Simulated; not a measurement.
# Charge state +1 of O_F in MgF2 (P4_2/mnm), part 2 of 2

One charge state (+1) of a substitutional impurity in MgF2 (P4_2/mnm), run in a cell of 72 host atoms with 1 F taken out and 1 O put in.

Plane-wave PAW DFT, PBEsol; relaxation and single points of a defect supercell at fixed charge in a uniform background.

So far: Set-up; Relaxation, PBEsol.

**3. Levels and charges at this geometry**

Level of this step: plane-wave PAW DFT, PBEsol; single point of a charged defect supercell on the structure relaxed with PBEsol; PAW set soft_1.

The relaxed structure is kept and the sampling changed to a 2×2×2 shifted mesh. This run also reports how far each state near the gap is spread, and the spin density at the nuclei.

The sampling is now a 2×2×2 shifted mesh.

qp1_M2.point/input.yaml

```yaml
crystal:
  checkpoint: "../qp1_M2.relax.run"
  host: checkpoint
total_charge: 1
basis:
  ecutwfc: 420
  xc_grid: 2
hamiltonian:
  xc: pbesol
  pseudopotentials: { kind: paw, paw: { folder: soft_1 }, xc_functional: pbe }
kpoints:
  mp_grid: { grid: [2, 2, 2], shift: [0.5, 0.5, 0.5] }
magnetization:
  spin_polarized: true
  initial_magnetization: 2
  spin_locking: { lock_magnetization: hard }
scf:
  occupations: { method: fermi_dirac, width: 0.01 }
  max_iter: 100
output:
  forces: true
  eigenvalues: true
  charged_corrections:
    epsilon: [2.03, 2.03, 2.06]
    static_epsilon: [5.73, 5.73, 4.84]
    defect_position: [0.401731, 0.598269, 0.5]
  eigenstates: { localisation: true }
  populations: true
  efg: {}
checkpoint:
  read: "../qp1_M2.relax.run"
  write: "../qp1_M2.point.run"
  compress: false
  write_wavefunctions: false
  write_every: 100000
```

Launch:

```
$ dft run input.yaml --threads 4 --pin off --max-ram 15073MiB --backend cpu --events-out ev --progress --plain --runs-dir out
```

Numbers of over 12 decimals in the logs are rounded to 6 here.

The program printed:

```text
[...]
crystal.checkpoint: the structure is that of <dir>, a `relax` run, at its step 12: its result, under pbesol at a charge of 1 e; 72 atoms read, 0 with a starting moment; crystal.structure_sha256 for this input is
[...]
Crystal: 72 atoms, lattice volume = 791.292 Å³
Basis set: ecut = 420 eV, 15483 PW (Γ), exchange–correlation on 128×128×128 points (8 copies of the dense FFT grid, shifted against one another)
Bands: 360, of which v1, the nominal top of the filled ones, is band 287 counted from 1 (286 counted from 0)
Symmetry: 1 space group operations
[...]
k-points: 4 of 8 (time reversal used)
[...]
Stability of the state it starts from, as read at its close in the collinear treatment: not read negative (Ritz values of 1 − χ₀K, real part plus size of imaginary part, from 0.92 to 1.1, by its mixing steps under no symmetry); [...]
Starting moments: Σ|m| = 2 μB on 72 of 72 sites; this step starts from the density that it was given
[...]
iter 1 solved again at ethr=3.34e-8 eV; its pass at ethr=3.10e-3 eV (dr2=1.92e-4 eV) is discarded
[...]
SCF iter   5: F=-84189.999278 eV  HF=-84189.999278 eV  |F-HF|=4.22e-9  |Δ(HF+E_count)|=   3.86e-8  Δρ=1.98e-6 (↑1.22e-6 ↓1.98e-6)  dr2=2.85e-8  dr2_m=7.83e-9  M=2.000 μB ∫|m|=2.091 μB  ethr=1.74e-11  ⟨swp⟩=4.4  Hψ=11111  notcnv=0
SCF 1 converged in 5 iterations: F = -84189.999278 eV  dr2 = 2.85e-8
[...]
SCF converged after 5 iterations
Magnetization: 2.0000 μB (288.0000 up, 286.0000 down)
Absolute magnetization: 2.0908 μB (∫|ρ↑−ρ↓|, with the PAW one-centre terms)
[...]
Per-site moments (μB) at R_I (Å): [(4.108873929371253e-5, 0.818856), (1.6452309451295752e-5, 0.819566), (0.00068457, 0.820442), [... 69 left out ...]
Free energy (F): -84189.999278 eV
[...]
Internal energy: -84189.999278 eV  (E = F + TS)
E sigma→0 (E₀):  -84189.999278 eV
Fermi energy:    2.488320 (↑ 5.919301, ↓ 2.484756) eV
[...]
--- Forces (eV/Å), atoms counted from 1 ---
  atom   1  Mg    -0.00161409    -0.00042466    -0.00172464
  atom   2  Mg    -0.00117409     0.00068823     0.00217758
  [... 6 atoms left out ...]
  atom   9  F     -0.00076553    -0.00156376     0.00006398
  [... 5 atoms left out ...]
  atom  15  F     -0.00084283    -0.00141143    -0.00037432
  [... 9 atoms left out ...]
  atom  25  Mg    -0.00471979     0.00371992    -0.00200705
  [... 2 atoms left out ...]
  atom  28  O     -0.00281613    -0.00163442     0.00144617
  [... 4 atoms left out ...]
  atom  33  F      0.00006240     0.00338935     0.00357373
  [... 1 atom left out ...]
  atom  35  F      0.00280843     0.00056547    -0.00129193
  [... 12 atoms left out ...]
  atom  48  F     -0.00073747     0.00051005     0.00143714
  [... 13 atoms left out ...]
  atom  62  Mg     0.00241446     0.00028511    -0.00076356
  [... 2 atoms left out ...]
  atom  65  F      0.00149377     0.00182909     0.00130493
  [... 2 atoms left out ...]
  atom  68  Mg     0.00360144    -0.00406842     0.00350038
  [... 4 atoms left out ...]
  max |Σ_I F_I| component: 4.49e-5 eV/Å
--- PAW observables at the nuclei: V_zz in 10²¹ V/m², potentials from the cell's mean, atoms counted from 1 ---
  [... 16 lines on atoms farther from the defect left out ...]
  atom   9  F  V_zz =    -5.144484   η = 0.5187   by run symmetry: allowed
            electrostatic potential = -735.363588 V   contact ρ = 3114.888681 e/Å³   contact ρ_s (e/Å³): all electrons +0.008495, valence +0.034060
  [... 10 lines on atoms farther from the defect left out ...]
  atom  15  F  V_zz =    -4.708185   η = 0.4225   by run symmetry: allowed
[...]
atom  25  Mg V_zz =    +0.885397   η = 0.6894   by run symmetry: allowed
[...]
atom  28  O  V_zz =   -23.433280   η = 0.0307   by run symmetry: allowed
[...]
atom  33  F  V_zz =    +4.861311   η = 0.4582   by run symmetry: allowed
[...]
atom  35  F  V_zz =    +4.794163   η = 0.4678   by run symmetry: allowed
[...]
atom  48  F  V_zz =    -6.187817   η = 0.3682   by run symmetry: allowed
[...]
atom  62  Mg V_zz =    +1.866861   η = 0.0576   by run symmetry: allowed
[...]
atom  65  F  V_zz =    -5.145113   η = 0.5193   by run symmetry: allowed
[...]
atom  68  Mg V_zz =    +0.545502   η = 0.5316   by run symmetry: allowed
[...]
F Makov-Payne    = n/a  (the rows are of the electrons' constant alone; dft place-levels tells what screens the charge)
[...]
--- Band table (eV; the first three rows and the last of 8) ---
[...]
[... further k-points left out ...]
--- Löwdin populations: 72 sites ---
  site symbol       q [e]    m [muB]
     0     Mg      8.3422    -0.0000
     1     Mg      8.3417    -0.0000
  [... 6 atoms left out ...]
     8      F      7.7650     0.0131
  [... 5 atoms left out ...]
    14      F      7.7576     0.0250
  [... 9 atoms left out ...]
    24     Mg      8.3456    -0.0057
  [... 2 atoms left out ...]
    27      O      6.2910     1.5774
  [... 4 atoms left out ...]
    32      F      7.6689     0.1426
  [... 1 atom left out ...]
    34      F      7.6703     0.1409
  [... 12 atoms left out ...]
    47      F      7.7604     0.0171
  [... 13 atoms left out ...]
    61     Mg      8.3376    -0.0011
  [... 2 atoms left out ...]
    64      F      7.7648     0.0133
  [... 2 atoms left out ...]
    67     Mg      8.3492    -0.0051
  [... 4 atoms left out ...]
  spilling = 0.004205 (of n_electrons = 574.000000)
```

Run time: 1.9 min. Hardware: 4 threads of Intel Xeon Platinum 8375C at 2.90GHz (Ice Lake), shared host; peak memory 5.4 GiB.

Reading the cycles: dr2 is the Hartree energy of the density residual (eV), the measure of convergence; HF is the Harris–Foulkes estimate of the energy, which meets the free energy F at convergence.

Under PBEsol at a 2×2×2 shifted mesh the largest force component on this structure is 0.01 eV/Å.

From eigenstates.tsv, first k-point; energies on the run's zero. The participation number counts the atoms that a state is spread over, of 72; bands count from 0.

| spin | band | energy (eV) | occupation | participation | largest share on | share |
| --- | --- | --- | --- | --- | --- | --- |
| down | 280 | 1.883 | 1.00 | 30.1 | F63 | 0.07 |
| down | 281 | 1.895 | 1.00 | 30.4 | O28 | 0.07 |
| down | 282 | 1.948 | 1.00 | 26.4 | F60 | 0.09 |
| down | 283 | 1.955 | 1.00 | 25.8 | F39 | 0.11 |
| down | 284 | 1.978 | 1.00 | 22.3 | F57 | 0.09 |
| down | 285 | 2.149 | 1.00 | 36.2 | F57 | 0.04 |
| down | 286 | 2.821 | 0.00 | 2.0 | O28 | 0.70 |
| down | 287 | 3.067 | 0.00 | 1.7 | O28 | 0.77 |
| down | 288 | 9.719 | 0.00 | 70.3 | Mg62 | 0.02 |
| down | 289 | 10.882 | 0.00 | 56.3 | F48 | 0.04 |
| down | 290 | 10.969 | 0.00 | 56.8 | F22 | 0.04 |
| up | 282 | 1.863 | 1.00 | 26.9 | F59 | 0.10 |
| up | 283 | 1.883 | 1.00 | 26.4 | F17 | 0.09 |
| up | 284 | 1.944 | 1.00 | 26.8 | F46 | 0.09 |
| up | 285 | 1.949 | 1.00 | 21.0 | F39 | 0.11 |
| up | 286 | 1.972 | 1.00 | 20.7 | F57 | 0.10 |
| up | 287 | 2.150 | 1.00 | 36.4 | F57 | 0.04 |
| up | 288 | 9.689 | 0.00 | 69.4 | Mg62 | 0.02 |
| up | 289 | 10.837 | 0.00 | 50.7 | Mg62 | 0.05 |
| up | 290 | 10.940 | 0.00 | 57.5 | F27 | 0.03 |
| up | 291 | 11.035 | 0.00 | 60.7 | F59 | 0.03 |
| up | 292 | 11.863 | 0.00 | 50.7 | Mg62 | 0.05 |

Under PBEsol at the first k-point of a 2×2×2 shifted mesh, the highest filled state is spin up, spread over 36 of 72 atoms, and the lowest empty one, 0.67 eV above it, is spin down, spread over 2 of 72 atoms.

Valence electrons by atom (Löwdin), nearest atoms first, with the excess over far atoms of the same element, which can also hold differences between inequivalent host sites (the log counts sites from 0):

| atom | distance from the centre (Å) | electrons | excess |
| --- | --- | --- | --- |
| O28 | 0.47 | 6.291 | - |
| Mg68 | 2.19 | 8.349 | 0.007 |
| Mg62 | 2.19 | 8.338 | -0.004 |
| Mg25 | 2.23 | 8.346 | 0.004 |
| F48 | 2.51 | 7.760 | -0.013 |
| F33 | 2.72 | 7.669 | -0.105 |
| F35 | 2.72 | 7.670 | -0.103 |
| F9 | 2.76 | 7.765 | -0.009 |

The largest moments in the atoms' spheres: O28 1.37, F33 0.14, F35 0.14, F71 0.02, F15 0.02, F48 0.02 μB.

Isotropic hyperfine couplings from the contact spin densities (Fermi contact term with core polarisation, no dipolar part), the largest:

| atom | isotope | distance from the centre (Å) | contact spin density (e/Å³) | A (MHz) |
| --- | --- | --- | --- | --- |
| F33 | 19F | 2.72 | 0.176 | 54.8 |
| F35 | 19F | 2.72 | 0.171 | 53.4 |
| O28 | 17O | 0.47 | 0.393 | -17.7 |
| F15 | 19F | 2.81 | 0.0180 | 5.6 |
| F71 | 19F | 2.81 | 0.0178 | 5.6 |
| F65 | 19F | 2.76 | 0.00869 | 2.7 |
| F9 | 19F | 2.76 | 0.00849 | 2.6 |
| Mg25 | 25Mg | 2.23 | -0.114 | 2.3 |
| F48 | 19F | 2.51 | 0.00654 | 2.0 |
| Mg68 | 25Mg | 2.19 | -0.0961 | 1.9 |

From the caveats of place-levels on the PBEsol run of this state at a 2×2×2 shifted mesh, each cut to its opening words:

- charge +1 (2 μB): its displacements don't fall off away from the defect: farther atoms stand 0.041 Å off the host's places
- charge +1 (2 μB): flagged: stability check not made

**4. What came out**

```json
{"charge": "+1", "total moment": "2.00 μB, locked in the input", "energy gained in the first finished relaxation of this state as set up": "1.29 eV, from the randomly displaced start", "largest displacement from the ideal sites": "0.47 Å", "neighbours of O28": "Mg 2.05, Mg 2.09, F 2.35, F 2.35, Mg 2.65, F 2.69, F 2.74, F 2.74 Å", "correction by place-levels, image charge and alignment (PBEsol)": "0.38 eV", "move of O28 off its site": "0.47 Å", "highest filled state at the first k-point": "spin up, spread over 36 of 72 atoms", "lowest empty state at the first k-point": "0.67 eV above it, spin down, spread over 2 of 72 atoms", "largest moment in an atom's sphere": "1.37 μB on O28", "largest contact hyperfine coupling": "55 MHz (19F, F33)"}
```

At charge +1 the cell relaxes by 1.29 eV from its start (a figure that depends in part on that start) in its first finished relaxation; after the last one (PBEsol) atoms stand up to 0.47 Å from the ideal sites; at the first k-point the highest filled state is spread over 36 of 72 atoms and the lowest empty one lies 0.67 eV above it. place-levels (PBEsol) holds charge +1 at 2 μB (lowest) and 0 μB (0.80 eV over the lowest), and puts (+1/0) at 0.06 eV above the valence top, with a gap of 6.89 eV. The energy fell by 1.290 eV from the randomly displaced start; against the sites as typed, O28 ends farthest off, by 0.47 Å, once the mean shift is taken out. Against a neutral run at the same places, place-levels reads the difference in charge as narrow (0.98 Å where it is widest against the cell, wide from 1.61 Å); the carrier so read can be that of either run. What this leaves open: PBEsol makes the gap too small and tends to spread out bound carriers.

[Logs are printed without paths, hosts, clocks, repeated set-up lines and the standing remarks that a program may print on its own settings, such as how far it seeks lower states.]

[Hosts, paths, dates, database ids (printed as entryN), source tags and the programs' standing remarks are cut or masked in the printed files.]

[A defect's name tells the site on which it was built; relaxed atoms can leave that site.]

[For some hosts the program warned that the k-mesh of the response run may be too coarse for force constants and the static dielectric constant; such warnings are not shown here.]
